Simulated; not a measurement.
## Collinear magnetic orders of TiAu

Wanted: the moments of TiAu and the energy of each order that was tried.

Method: PBEsol; plane-wave spin-polarised DFT, collinear, default PAW files, self-consistent single point.

**What experiment says.**

“Novel Itinerant Antiferromagnet TiAu” (2014, arxiv:1409.0811) reports for TiAu, orthorhombic Pmma, by neutron diffraction (arc-melted polycrystal): moment (ordered moment per Ti, spin assumed perpendicular to b) 0.15 μB [estimated from a weak magnetic peak seen in a difference pattern, with an assumed spin …].

### Step 1. Set-up

Symmetry: Pmma, No. 51, orthorhombic system. The conventional cell has a = 4.615 Å, b = 2.955 Å, c = 4.948 Å, α = 90.00°, β = 90.00°, γ = 90.00°. Ti has 8 Au at 2.83 to 2.90 Å and 4 Ti at 2.91 to 2.96 Å nearest. Au has 8 Ti at 2.83 to 2.90 Å and 4 Au at 2.89 to 2.96 Å nearest. Farther neighbours are not listed.

Structure file:

```cif
data_structure
_symmetry_space_group_name_H-M 'Pmma'
_symmetry_Int_Tables_number 51
_cell_length_a 4.6151
_cell_length_b 2.9552
_cell_length_c 4.9475
_cell_angle_alpha 90.000
_cell_angle_beta 90.000
_cell_angle_gamma 90.000
_cell_volume 67.48
loop_
_atom_site_label
_atom_site_type_symbol
_atom_site_symmetry_multiplicity
_atom_site_Wyckoff_symbol
_atom_site_fract_x
_atom_site_fract_y
_atom_site_fract_z
_atom_site_occupancy
Ti1 Ti 2 e 0.25000 0.00000 0.82019 1
Au1 Au 2 f 0.25000 0.50000 0.32411 1
```

### Step 2. Order 1, typed as ferro ++

The first start has every moment pointing the same way.

Input file input.yaml:

```yaml
crystal:
  lattice:
    - [4.61507137, 0.0, 0.0]
    - [0.0, 2.9551944, 0.0]
    - [0.0, 0.0, 4.947513]
  atoms:
    - { symbol: Ti, position: [0.25, 0.0, 0.82019051], spin: 1.0 }
    - { symbol: Ti, position: [0.75, 0.0, 0.17980949], spin: 1.0 }
    - { symbol: Au, position: [0.25, 0.5, 0.32411048] }
    - { symbol: Au, position: [0.75, 0.5, 0.67588952] }
magnetization:
  spin_polarized: true
kpoints:
  mp_grid: { grid: [10, 16, 10] }
hamiltonian:
  xc: pbesol
scf:
  occupations: { method: fermi_dirac, width: 0.1 }
checkpoint:
  write: ground.run
  compress: false
  write_wavefunctions: false
  write_every: 100000
```

Run with:

```bash
$ dft run input.yaml --threads 4 --pin off --max-ram 8192MiB --backend cpu --events-out ev --progress --plain --runs-dir out
```

The runs that follow: order 2, typed as antiferro q=(0,1/2,0) +−−+; order 3, typed as antiferro q=(0,1/2,0) +−+−; start 4: antiferro +−; order 5, typed as antiferro q=(1/2,1/2,0) +−+−; start 6: antiferro q=(0,0,1/2) +−−+; energies of the orders; against a Heisenberg model. Settings of the main run: cutoff 420 eV, 10×16×10 k-mesh, Fermi-Dirac occupations, smearing width 0.1 eV, start orbitals atoms.

In doubt: couplings from runs with rigid moments are approximate, which bears on exchange couplings and what follows from them.

Before running: what should come out for the largest site moment in that state?

Of the runs that finished, the antiferromagnetic state from the start «antiferro q=(0,0,1/2) +−−+» lies lowest, with moments up to 0.704 μB, 5.1 meV a magnetic atom below the next, another antiferromagnetic state. 1 of 5 starts lost or turned typed moments, so their energies belong to the state reached, not the one typed. A coupling run on the lowest state with moments reads a negative rotation (-18 meV a cell at q = (0.00, 0.19, 0.00) of its cell, a point of a coarse mesh), so another order, collinear or not, may lie lower; for orders in the ranking the self-consistent energies outweigh this reading.

* lowest state found: antiferromagnetic (started as antiferro q=(0,0,1/2) +−−+)
* largest site moment in that state: 0.704 μB
* net moment a cell in that state: 0 μB
* next state: antiferromagnetic, 5.07 meV a magnetic atom higher

The couplings rank the orders otherwise than the self-consistent runs; why was not tested. Not in the ranking, since the run did not finish: «antiferro q=(0,1/2,0) +−−+». These are free energies at a smearing of 0.1 eV; extrapolated to zero width the step to the next state is 8.92 meV a magnetic atom.

Calculation against experiment:

| quantity | measured | PBEsol |
| --- | --- | --- |
| moment (Ti) (μB) | 0.15 | 0.70 (+369.6 %) |

Measured values from arxiv:1409.0811 (2014).

**Verdict.** The moment is off by +369.6 %: a clear miss. No cell relaxation is part of this session.

Measured cost of this study's runs, whether or not they are used above (PBEsol, spin-polarised, TiAu, cutoff 420 eV), all on 4 threads of Intel Xeon Platinum 8259CL at 2.50GHz (Skylake/Cascade Lake), shared host:

| run | atoms | k-mesh | runs | wall time |
| --- | --- | --- | --- | --- |
| SCF | 4 | 10×16×10 | 2 | 50 s to 3 min each |
| SCF (stopped at its time limit) | 8 | 10×8×10 | 1 | 5 min |
| SCF | 8 | 10×8×10 | 1 | 67 s |
| SCF | 8 | 9×18×9 | 1 | 3.1 min |
| SCF | 8 | 10×16×5 | 1 | 63 s |
| SCF, exchange couplings and bands, from a saved state | 8 | 10×16×5 | 1 | 5.8 min |

Each time is that of one step. Some steps read the files of earlier runs, which need not all be listed here.

[Logs and program files are shortened in this print: banners, set-up blocks, solver, clock and traceback lines can be left out without a mark of their own.]

[Logs are printed without paths, hosts, clocks, repeated set-up lines and the standing remarks that a program may print on its own settings, such as how far it seeks lower states.]

[Hosts, paths, dates, database ids (printed as entryN), source tags and the programs' standing remarks are cut or masked in the printed files.]

[Where a cell is said to come from a database of computed structures, the database is the Materials Project.]
